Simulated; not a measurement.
# V_F in BaLiF3 (Pm-3m), charge 0

One charge state (0) of a vacancy in BaLiF3 (Pm-3m), run in a cell of 40 host atoms with 1 F taken out.

Method: plane-wave PAW DFT, PBEsol; relaxation and single points of a defect supercell.

## Step 1: Starting point

The cell holds 39 atoms: 8 Ba, 8 Li and 23 F. Its edges and angles: a = 7.917 Å, b = 7.917 Å, c = 7.917 Å, α = 90.0°, β = 90.0°, γ = 90.0°. It derives from BaLiF3 (space group Pm-3m). Nearest the centre at fractional (0.250, 0.500, 0.250): Li12 at 1.98 Å, Li2 at 1.98 Å, F13 at 2.80 Å, F14 at 2.80 Å, F32 at 2.80 Å, F18 at 2.80 Å, F9 at 2.80 Å, F3 at 2.80 Å.

As a file:

```xyz
39
Lattice="7.9171 0.0000 0.0000 0.0000 7.9171 0.0000 0.0000 0.0000 7.9171" Properties=species:S:1:pos:R:3 pbc="T T T"
Ba    0.0000    0.0000    0.0000
Li    1.9793    1.9793    1.9793
F     0.0000    1.9793    1.9793
F     1.9793    1.9793    0.0000
F     1.9793    0.0000    1.9793
Ba    0.0000    0.0000    3.9585
Li    1.9793    1.9793    5.9378
F     0.0000    1.9793    5.9378
F     1.9793    1.9793    3.9585
F     1.9793    0.0000    5.9378
Ba    0.0000    3.9585    0.0000
Li    1.9793    5.9378    1.9793
F     0.0000    5.9378    1.9793
F     1.9793    5.9378    0.0000
Ba    0.0000    3.9585    3.9585
Li    1.9793    5.9378    5.9378
F     0.0000    5.9378    5.9378
F     1.9793    5.9378    3.9585
F     1.9793    3.9585    5.9378
Ba    3.9585    0.0000    0.0000
Li    5.9378    1.9793    1.9793
F     3.9585    1.9793    1.9793
F     5.9378    1.9793    0.0000
F     5.9378    0.0000    1.9793
Ba    3.9585    0.0000    3.9585
Li    5.9378    1.9793    5.9378
F     3.9585    1.9793    5.9378
F     5.9378    1.9793    3.9585
F     5.9378    0.0000    5.9378
Ba    3.9585    3.9585    0.0000
Li    5.9378    5.9378    1.9793
F     3.9585    5.9378    1.9793
F     5.9378    5.9378    0.0000
F     5.9378    3.9585    1.9793
Ba    3.9585    3.9585    3.9585
Li    5.9378    5.9378    5.9378
F     3.9585    5.9378    5.9378
F     5.9378    5.9378    3.9585
F     5.9378    3.9585    5.9378
```

The host's dielectric constants go in as inputs: 2.68 for the electrons alone, 15.74 with the ions, from a response run on this crystal (DFPT, PBEsol) at that run's own cell.

The cell's shortest repeat is 7.9 Å.

Spin is on, and the cell's moment is fixed at 1 μB.

## Step 2: Relaxation, PBEsol

The atoms start from small random displacements, which break the site symmetry. Forces are taken at the zone centre alone. The electron count is odd, so at least one spin is unpaired; this run locks the moment at 1 μB.

q0_M1.relax/input.yaml reads:

```yaml
crystal:
  lattice:
    - [3.95853372, 0.0, 0.0]
    - [0.0, 3.95853372, 0.0]
    - [0.0, 0.0, 3.95853372]
  atoms:
    - { symbol: Ba, position: [0.0, 0.0, 0.0] }
    - { symbol: Li, position: [0.5, 0.5, 0.5] }
    - { symbol: F, position: [0.0, 0.5, 0.5] }
    - { symbol: F, position: [0.5, 0.5, 0.0] }
    - { symbol: F, position: [0.5, 0.0, 0.5] }
  supercell: [2, 2, 2]
  defects: [{ vacancy: 14 }]
basis:
  ecutwfc: 420
  xc_grid: 2
hamiltonian:
  xc: pbesol
  pseudopotentials: { kind: paw, paw: { folder: soft_1 }, xc_functional: pbe }
kpoints:
  mp_grid: { grid: [1, 1, 1] }
magnetization:
  spin_polarized: true
  initial_magnetization: 1
  spin_locking: { lock_magnetization: hard }
scf:
  occupations: { method: fixed }
  max_iter: 60
output:
  forces: true
  charged_corrections: { epsilon: 2.68, static_epsilon: 15.74 }
relax:
  f_tol: 0.03
  max_steps: 80
  random_displacement: { seed: 2830 }
checkpoint:
  write: "../q0_M1.relax.run"
  compress: false
  write_wavefunctions: true
  write_every: 100000
```

Started as:

```console
> dft run input.yaml --threads 4 --pin off --max-ram 15073MiB --backend cpu --events-out ev --progress --plain --runs-dir out
```

Numbers of over 12 decimals in the logs are rounded to 6 here.

The program printed:

```text
[... repeated set-up lines and file paths are left out, and long positions are rounded to six places ...]
Engine: dft, aarch64-unknown-linux-gnu
Pseudopotentials: kind: paw
Pseudopotential: Ba, paw, valence charge 10, recommended cutoff 420 eV (normal), soft_1/Ba.paw
Pseudopotential: Li, paw, valence charge 3, recommended cutoff 420 eV (normal), soft_1/Li.paw
Pseudopotential: F, paw, valence charge 7, recommended cutoff 420 eV (normal), soft_1/F.paw
Functional definition: PBEsol
  exchange = pbesol_x
  correlation = pbesol_c
Crystal: 39 atoms, lattice volume = 496.241 Å³
Basis set: ecut = 420 eV, 9771 PW (Γ), exchange–correlation on 108×108×108 points (8 copies of the dense FFT grid, shifted against one another)
Bands: 172, of which v1, the nominal top of the filled ones, is band 133 counted from 1 (132 counted from 0)
Symmetry: 1 space group operations
k-points: 1
Non-local potential: Ba, projectors of the file, l = 0: 3, l = 1: 2, l = 2: 2, l = 3: 2
Non-local potential: Li, projectors of the file, l = 0: 3, l = 1: 2, l = 2: 1
Non-local potential: F, projectors of the file, l = 0: 2, l = 1: 2, l = 2: 1
PAW form: soft (Blöchl's): semilocal exchange-correlation on the pseudo side does not see the compensation charge
PAW frozen core: Ba, regenerated for the run's functional, and the local potential with it (the file was generated under x = pbe(κ = 0.804, μ = 0.219515), c = pbe(β = 0.066725))
PAW frozen core: F, regenerated for the run's functional, and the local potential with it (the file was generated under x = pbe(κ = 0.804, μ = 0.219515), c = pbe(β = 0.066725))
PAW one-centre angular grid: Ba, 194 points (default); XC on 64 Gauss nodes
PAW one-centre angular grid: Li, 110 points (default); XC on 64 Gauss nodes
PAW one-centre angular grid: F, 110 points (default); XC on 64 Gauss nodes
Initial density: superposition of atomic densities (chi_scale 0.1, normalization cell, long waves kept (reshape's long-wave potential 0.21 eV rms))
Starting moments: Σ|m| = 1 μB on 39 of 39 sites
Initial wavefunctions: pseudopotential atomic-orbital guess
Functional: x = pbesol(κ = 0.804, μ = 0.123457), c = pbesol(β = 0.046)
SCF iter   1: F=—  HF=-67031.600827 eV  |F-HF|=—  |Δ(HF+E_count)|=         —  Δρ=7.42e-2 (↑7.42e-2 ↓7.23e-2)  dr2=9.80e1  dr2_m=6.12e-2  M=1.000 μB ∫|m|=1.030 μB  β_m=0.30  ethr=3.10e-3  ⟨swp⟩=5.0  Hψ=1216  notcnv=0  defer=74
preconditioner: auto → Resta (q_TF=auto, 2.457 Å⁻¹)  ε∞=4.1  [insulator: Δε(μ)=1.394 eV  Ē_g=14.469 eV  n_scr=122 (ndim 8)  ℏωp=25.4 eV  f_vac=0.000  ε∞_Penn≈4.1]
spin=Collinear: Resta preconditioning applied to the charge; magnetization (m = ρ↑ − ρ↓) channel mixes plain (no charge-response kernel on spin).
SCF iter   2: F=—  HF=-67010.150384 eV  |F-HF|=—  |Δ(HF+E_count)|=    2.15e1  Δρ=2.22e-2 (↑2.22e-2 ↓2.12e-2)  dr2=1.50e1  dr2_m=3.98e-2  M=1.000 μB ∫|m|=1.030 μB  β_m=0.36  ethr=3.10e-3  ⟨swp⟩=3.0  Hψ=611  notcnv=0  defer=74
SCF iter   3: F=—  HF=-67006.890290 eV  |F-HF|=—  |Δ(HF+E_count)|=    3.26e0  Δρ=1.12e-2 (↑1.07e-2 ↓1.12e-2)  dr2=3.74e0  dr2_m=1.43e-2  M=1.000 μB ∫|m|=1.031 μB  β_m=0.68  ethr=3.10e-3  ⟨swp⟩=3.0  Hψ=494  notcnv=0  defer=74
SCF iter   4: F=—  HF=-67005.810536 eV  |F-HF|=—  |Δ(HF+E_count)|=    1.08e0  Δρ=3.94e-3 (↑3.85e-3 ↓3.94e-3)  dr2=1.88e-1  dr2_m=2.12e-4  M=1.000 μB ∫|m|=1.026 μB  β_m=0.68  ethr=1.41e-3  ⟨swp⟩=4.5  Hψ=642  notcnv=0  defer=74
SCF iter   5: F=—  HF=-67005.795580 eV  |F-HF|=—  |Δ(HF+E_count)|=   1.50e-2  Δρ=1.59e-3 (↑1.55e-3 ↓1.59e-3)  dr2=2.94e-2  dr2_m=6.28e-5  M=1.000 μB ∫|m|=1.024 μB  β_m=0.69  ethr=7.11e-5  ⟨swp⟩=3.0  Hψ=547  notcnv=0  defer=75
SCF iter   6: F=—  HF=-67005.799021 eV  |F-HF|=—  |Δ(HF+E_count)|=   3.44e-3  Δρ=3.51e-4 (↑3.51e-4 ↓3.25e-4)  dr2=2.06e-3  dr2_m=4.29e-6  M=1.000 μB ∫|m|=1.023 μB  β_m=0.84  ethr=1.11e-5  ⟨swp⟩=3.5  Hψ=521  notcnv=0  defer=75
SCF iter   7: F=—  HF=-67005.799605 eV  |F-HF|=—  |Δ(HF+E_count)|=   5.85e-4  Δρ=7.82e-5 (↑7.82e-5 ↓7.74e-5)  dr2=1.10e-4  dr2_m=3.10e-7  M=1.000 μB ∫|m|=1.024 μB  β_m=0.92  ethr=7.77e-7  ⟨swp⟩=2.5  Hψ=543  notcnv=0  defer=75
SCF iter   8: F=—  HF=-67005.799610 eV  |F-HF|=—  |Δ(HF+E_count)|=   4.88e-6  Δρ=8.21e-5 (↑8.19e-5 ↓8.21e-5)  dr2=7.64e-5  dr2_m=7.45e-9  M=1.000 μB ∫|m|=1.024 μB  β_m=0.74  ethr=4.16e-8  ⟨swp⟩=2.0  Hψ=514  notcnv=0  defer=75
SCF iter   9: F=-67005.799589 eV  HF=-67005.799590 eV  |F-HF|=8.53e-7  |Δ(HF+E_count)|=   2.02e-5  Δρ=1.16e-5 (↑1.16e-5 ↓1.14e-5)  dr2=2.99e-6  dr2_m=2.80e-9  M=1.000 μB ∫|m|=1.024 μB  ethr=8.49e-9  ⟨swp⟩=2.0  Hψ=910  notcnv=0
SCF 1 converged in 9 iterations: F = -67005.799589 eV  dr2 = 2.99e-6
  greatest PAW one-centre occupation: 1.000 electrons in one spin orbital (limit 2), on the Li atom at site 15 (counted from 0), in its partial waves of l = 0
relax step   1: F+E_penalty+E_count = -67005.79958932 eV  Δ(F+E_penalty+E_count) = +0.000e0 eV  max|allowed force component| = 7.636e-1 eV/Å  Δτ_max = 0.0000 Å  (9 SCF iters, dr2 threshold 2.25e-5 eV, accepted)
[... the SCF cycles and remarks between the steps are left out from here to the last step ...]
relax step   2: F+E_penalty+E_count = -67005.86355935 eV  Δ(F+E_penalty+E_count) = -6.397e-2 eV  max|allowed force component| = 1.115e0 eV/Å  Δτ_max = 0.1957 Å  (7 SCF iters, dr2 threshold 3.64e-5 eV, accepted)
relax step   3: F+E_penalty+E_count = -67006.33194523 eV  Δ(F+E_penalty+E_count) = -4.684e-1 eV  max|allowed force component| = 5.263e-2 eV/Å  Δτ_max = 0.1585 Å  (6 SCF iters, dr2 threshold 7.77e-5 eV, accepted)
relax step   4: F+E_penalty+E_count = -67006.33195523 eV  Δ(F+E_penalty+E_count) = -1.001e-5 eV  max|allowed force component| = 5.314e-2 eV/Å  Δτ_max = 0.0000 Å  (4 SCF iters, accepted)
SCF iter   1: F=—  HF=-67006.332905 eV  |F-HF|=—  |Δ(HF+E_count)|=         —  Δρ=4.48e-4 (↑4.38e-4 ↓4.48e-4)  dr2=2.31e-3  dr2_m=1.11e-5  M=1.000 μB ∫|m|=1.027 μB  β_m=0.30  ethr=3.10e-5  ⟨swp⟩=5.0  Hψ=613  notcnv=0  defer=75
SCF iter   2: F=—  HF=-67006.332828 eV  |F-HF|=—  |Δ(HF+E_count)|=   7.75e-5  Δρ=3.17e-4 (↑3.07e-4 ↓3.17e-4)  dr2=1.15e-3  dr2_m=6.02e-6  M=1.000 μB ∫|m|=1.027 μB  β_m=0.64  ethr=8.71e-7  ⟨swp⟩=1.0  Hψ=360  notcnv=0  defer=75
SCF iter   3: F=—  HF=-67006.332823 eV  |F-HF|=—  |Δ(HF+E_count)|=   4.95e-6  Δρ=5.36e-5 (↑5.23e-5 ↓5.36e-5)  dr2=3.85e-5  dr2_m=7.03e-8  M=1.000 μB ∫|m|=1.027 μB  β_m=0.62  ethr=4.34e-7  ⟨swp⟩=2.0  Hψ=500  notcnv=0  defer=75
SCF iter   4: F=—  HF=-67006.333741 eV  |F-HF|=—  |Δ(HF+E_count)|=   9.18e-4  Δρ=1.83e-5 (↑1.76e-5 ↓1.83e-5)  dr2=5.16e-6  dr2_m=1.06e-8  M=1.000 μB ∫|m|=1.027 μB  β_m=0.74  ethr=1.45e-8  ⟨swp⟩=2.0  Hψ=511  notcnv=0  defer=66
SCF iter   5: F=—  HF=-67006.333742 eV  |F-HF|=—  |Δ(HF+E_count)|=   5.66e-7  Δρ=3.86e-6 (↑3.77e-6 ↓3.86e-6)  dr2=3.17e-7  dr2_m=4.86e-10  M=1.000 μB ∫|m|=1.027 μB  β_m=0.83  ethr=1.95e-9  ⟨swp⟩=2.0  Hψ=532  notcnv=0  defer=66
SCF iter   6: F=-67006.333742 eV  HF=-67006.333742 eV  |F-HF|=2.42e-8  |Δ(HF+E_count)|=   1.07e-7  Δρ=2.02e-6 (↑2.01e-6 ↓2.02e-6)  dr2=4.81e-8  dr2_m=5.55e-11  M=1.000 μB ∫|m|=1.027 μB  ethr=3.77e-11  ⟨swp⟩=4.0  Hψ=936  notcnv=0
SCF 5 converged in 6 iterations: F = -67006.333742 eV  dr2 = 4.81e-8
relax step   5: F+E_penalty+E_count = -67006.33374195 eV  Δ(F+E_penalty+E_count) = -1.787e-3 eV  max|allowed force component| = 3.865e-3 eV/Å  Δτ_max = 0.0143 Å  (6 SCF iters, accepted)
NSCF: frozen V_eff on 1 k-points
the band table was solved once a step of the walk had ended and its energy, with any forces and stress, was formed, with the checks that follow a solve (1854 applications of the Hamiltonian). They found nothing against the state; [...]
SCF converged after 6 iterations
Stability checked in part: among states of this total moment the steps that led to this state did not find it unstable. No probe was made; neither looks for a lower state of another moment (fixed_total_moment; see scf.lower_state_search)
Magnetization: 1.0000 μB (133.0000 up, 132.0000 down)
Absolute magnetization: 1.0321 μB (∫|ρ↑−ρ↓|, with the PAW one-centre terms)
Spin contamination: 0.0010 ħ² per cell (⟨S²⟩ above its minimum at these occupations)
Per-site moments (μB) at R_I (Å): [(0.00221718, 1.147515), (0.00893608, 0.786480), (0.00376209, 0.810849), [... 36 left out ...]
Free energy (F): -67006.333742 eV
Harris-Foulkes:  -67006.333742 eV  (|F-HF|=2.42e-8)
Internal energy: -67006.333742 eV  (E = F + TS)
E sigma→0 (E₀):  -67006.333742 eV
Fermi energy:    10.191485 (↑ 10.191485, ↓ 4.865406) eV
--- Per-component energies (eV) ---
  E_band       = -1159.152486
  E_kinetic    = 5977.467051
  E_local      = -15443.963598  (includes V_loc(G=0)·N_el)
  E_nonlocal   = 2611.913132
  E_hartree    = 5620.860247
  E_xc         = -3413.713172
  E_vxc        = -3403.218092  (∫ρ·V_xc dr)
  E_paw        = -45617.295040  (= ΣΔE_a)
  E_vpaw       = -2143.100440  (= ΣTr[D̂ρ^β])
  E_aug_tail   = 0.018359  (compensation charges beyond the density's cutoff)
  E_ewald      = -16743.808402
  E_core_change = 2.187681  (= ΣΔE_core)
  E_smearing   = -0.000000  (= −TS)
  E_closure    = 0.000000  (closes the sum)
  Σ components = -67006.333742   (vs F -67006.333742, Δ=0.00e0)
--- Forces (eV/Å), atoms counted from 1 ---
  atom   1  Ba    -0.00136138    -0.00101402     0.00017163
  atom   2  Li    -0.00012755    -0.00220451     0.00026823
  atom   3  F      0.00098732     0.00295658     0.00220187
  atom   4  F     -0.00141236     0.00197192    -0.00092621
  atom   5  F     -0.00096253    -0.00037221     0.00013910
  atom   6  Ba    -0.00033193     0.00106205     0.00039852
  atom   7  Li    -0.00011275    -0.00013005    -0.00085663
  atom   8  F      0.00093929     0.00324063    -0.00177901
  atom   9  F      0.00052285     0.00272854     0.00094428
  atom  10  F     -0.00117337    -0.00030393    -0.00016417
  atom  11  Ba     0.00344228     0.00146687     0.00255066
  atom  12  Li     0.00028050     0.00286418    -0.00020634
  atom  13  F      0.00029586    -0.00226975    -0.00149029
  atom  14  F     -0.00073090    -0.00298730     0.00047877
  atom  15  Ba     0.00096934    -0.00057904     0.00010561
  atom  16  Li     0.00052104     0.00001278    -0.00102192
  atom  17  F      0.00075765    -0.00274655     0.00087131
  atom  18  F     -0.00100966    -0.00219244    -0.00013020
  atom  19  F      0.00106147    -0.00042081    -0.00024737
  atom  20  Ba     0.00057126    -0.00012939    -0.00022253
  atom  21  Li    -0.00050869    -0.00064398    -0.00053774
  atom  22  F     -0.00118491     0.00197840     0.00060583
  atom  23  F      0.00033731     0.00261404    -0.00041790
  atom  24  F      0.00043412    -0.00031918    -0.00095219
  atom  25  Ba    -0.00019945    -0.00053089     0.00098076
  atom  26  Li    -0.00065551     0.00017512     0.00095768
  atom  27  F      0.00139761     0.00154298     0.00096393
  atom  28  F      0.00009022     0.00227519    -0.00012236
  atom  29  F      0.00081876     0.00021783     0.00065051
  atom  30  Ba    -0.00075405     0.00047159     0.00113381
  atom  31  Li     0.00128462    -0.00046305    -0.00016421
  atom  32  F     -0.00031838    -0.00141854    -0.00031908
  atom  33  F     -0.00054804    -0.00266982    -0.00116640
  atom  34  F      0.00095640     0.00034291    -0.00107363
  atom  35  Ba    -0.00386457     0.00032953    -0.00385502
  atom  36  Li    -0.00077284    -0.00101910     0.00064304
  atom  37  F      0.00067164    -0.00190179     0.00002108
  atom  38  F      0.00036093    -0.00248068     0.00023880
  atom  39  F     -0.00064606     0.00043920     0.00122174
  max |Σ_I F_I| component: 1.07e-4 eV/Å
--- Band table (eV) ---
  k-point 0 ↑: bands = ["-35.2606", "-35.2591", "-35.1774", "-35.1757", [... 164 left out ...] "15.8627", "16.3003", "16.3291", "16.3516"]
  k-point 0 ↓: bands = ["-35.2409", "-35.2393", "-35.1770", "-35.1753", [... 164 left out ...] "15.9998", "16.3422", "16.3758", "16.3843"]
--- Relaxed structure (5 steps of the walk, 5 accepted, 0 SCFs on fresh bases) ---
  F+E_penalty+E_count = -67006.33374195 eV   max|allowed force component| = 3.865e-3 eV/Å
  atoms:
    - { symbol: Ba, position: [-0.001327, -0.001240, -0.001639] }
    - { symbol: Li, position: [0.249474, 0.239563, 0.249147] }
    - { symbol: F, position: [0.001394, 0.249646, 0.248825] }
    - { symbol: F, position: [0.249736, 0.249688, 0.001162] }
    - { symbol: F, position: [0.249484, -0.001261, 0.249157] }
    - { symbol: Ba, position: [-0.001348, -0.001297, 0.499963] }
    - { symbol: Li, position: [0.249435, 0.248920, 0.749199] }
    - { symbol: F, position: [-0.000121, 0.246780, 0.749467] }
    - { symbol: F, position: [0.249175, 0.249660, 0.497157] }
    - { symbol: F, position: [0.249632, -0.001242, 0.749188] }
    - { symbol: Ba, position: [-0.002124, 0.498709, -0.002363] }
    - { symbol: Li, position: [0.249461, 0.757890, 0.249179] }
    - { symbol: F, position: [0.001421, 0.747789, 0.249415] }
    - { symbol: F, position: [0.249285, 0.747850, 0.001139] }
    - { symbol: Ba, position: [-0.001969, 0.498752, 0.500563] }
    - { symbol: Li, position: [0.249429, 0.748574, 0.749215] }
    - { symbol: F, position: [-0.000125, 0.750681, 0.748959] }
    - { symbol: F, position: [0.249663, 0.747810, 0.497214] }
    - { symbol: F, position: [0.249203, 0.498748, 0.749200] }
    - { symbol: Ba, position: [0.500269, -0.001257, -0.001655] }
    - { symbol: Li, position: [0.749454, 0.248921, 0.249186] }
    - { symbol: F, position: [0.497514, 0.249669, 0.249370] }
    - { symbol: F, position: [0.749199, 0.246978, -0.000388] }
    - { symbol: F, position: [0.749438, -0.001255, 0.249219] }
    - { symbol: Ba, position: [0.500256, -0.001243, 0.499948] }
    - { symbol: Li, position: [0.749468, 0.248526, 0.749121] }
    - { symbol: F, position: [0.498948, 0.247178, 0.748905] }
    - { symbol: F, position: [0.749696, 0.246976, 0.498718] }
    - { symbol: F, position: [0.749250, -0.001260, 0.749137] }
    - { symbol: Ba, position: [0.500882, 0.498731, -0.002263] }
    - { symbol: Li, position: [0.749386, 0.748590, 0.249193] }
    - { symbol: F, position: [0.497482, 0.747780, 0.249014] }
    - { symbol: F, position: [0.749648, 0.750512, -0.000343] }
    - { symbol: F, position: [0.749403, 0.498731, 0.249230] }
    - { symbol: Ba, position: [0.501016, 0.498741, 0.500751] }
    - { symbol: Li, position: [0.749469, 0.748983, 0.749140] }
    - { symbol: F, position: [0.498981, 0.750324, 0.749353] }
    - { symbol: F, position: [0.749265, 0.750516, 0.498715] }
    - { symbol: F, position: [0.749625, 0.498734, 0.749107] }
```

Elapsed: 21 s, on 4 threads of Arm Neoverse V1, shared host; peak memory 0.83 GiB.

The steps of the relaxation:

| step | energy less that of the first step (eV) | largest force component (eV/Å) |
| --- | --- | --- |
| 1 | 0.0000 | 0.7636 |
| 2 | -0.0640 | 1.1148 |
| 3 | -0.5324 | 0.0526 |
| 4 | -0.5324 | 0.0531 |
| 5 | -0.5342 | 0.0039 |

The atoms that moved most (Å, from the sites as typed, ahead of the random displacement, the mean shift of all atoms taken out):

| atom | dx | dy | dz | length |
| --- | --- | --- | --- | --- |
| Li2 | 0.000 | -0.073 | 0.000 | 0.073 |
| Li12 | 0.000 | 0.072 | 0.000 | 0.072 |
| F9 | -0.002 | 0.007 | -0.016 | 0.018 |
| Ba35 | 0.012 | 0.000 | 0.013 | 0.018 |
| F4 | 0.002 | 0.007 | 0.016 | 0.018 |
| F13 | 0.016 | -0.008 | 0.002 | 0.017 |
| Ba11 | -0.012 | 0.000 | -0.012 | 0.017 |
| F32 | -0.016 | -0.008 | -0.001 | 0.017 |

The relaxed structure:

```xyz
39
Lattice="7.9171 0.0000 0.0000 0.0000 7.9171 0.0000 0.0000 0.0000 7.9171" Properties=species:S:1:pos:R:3 pbc="T T T"
Ba   -0.0105   -0.0098   -0.0130
Li    1.9751    1.8966    1.9725
F     0.0110    1.9765    1.9700
F     1.9772    1.9768    0.0092
F     1.9752   -0.0100    1.9726
Ba   -0.0107   -0.0103    3.9582
Li    1.9748    1.9707    5.9315
F    -0.0010    1.9538    5.9336
F     1.9727    1.9766    3.9360
F     1.9764   -0.0098    5.9314
Ba   -0.0168    3.9483   -0.0187
Li    1.9750    6.0003    1.9728
F     0.0112    5.9203    1.9746
F     1.9736    5.9208    0.0090
Ba   -0.0156    3.9487    3.9630
Li    1.9747    5.9265    5.9316
F    -0.0010    5.9432    5.9296
F     1.9766    5.9205    3.9365
F     1.9730    3.9486    5.9315
Ba    3.9607   -0.0100   -0.0131
Li    5.9335    1.9707    1.9728
F     3.9388    1.9766    1.9743
F     5.9315    1.9553   -0.0031
F     5.9334   -0.0099    1.9731
Ba    3.9606   -0.0098    3.9581
Li    5.9336    1.9676    5.9308
F     3.9502    1.9569    5.9291
F     5.9354    1.9553    3.9484
F     5.9319   -0.0100    5.9310
Ba    3.9655    3.9485   -0.0179
Li    5.9329    5.9266    1.9729
F     3.9386    5.9202    1.9715
F     5.9350    5.9419   -0.0027
F     5.9331    3.9485    1.9732
Ba    3.9666    3.9486    3.9645
Li    5.9336    5.9297    5.9310
F     3.9505    5.9404    5.9327
F     5.9320    5.9419    3.9484
F     5.9348    3.9485    5.9307
```

The largest force component ends at 0.0039 eV/Å, within the tolerance of 0.03 eV/Å. The energy fell by 0.53 eV, counted from the randomly displaced start.

The atoms nearest to the centre after the run:

| atom | distance (Å) |
| --- | --- |
| Li12 | 2.042 |
| Li2 | 2.062 |
| F18 | 2.771 |
| F32 | 2.773 |
| F13 | 2.779 |
| F14 | 2.781 |
| F9 | 2.785 |
| F22 | 2.787 |
| F3 | 2.793 |
| F4 | 2.794 |
| Ba35 | 2.809 |
| Ba15 | 2.813 |
| Ba30 | 2.817 |
| Ba11 | 2.824 |

[end of part 1 of 2]

[Logs are printed without paths, hosts, clocks, repeated set-up lines and the standing remarks that a program may print on its own settings, such as how far it seeks lower states.]

[Hosts, paths, dates, database ids (printed as entryN), source tags and the programs' standing remarks are cut or masked in the printed files.]

[A defect's name tells the site on which it was built; relaxed atoms can leave that site.]

[For some hosts the program warned that the k-mesh of the response run may be too coarse for force constants and the static dielectric constant; such warnings are not shown here.]
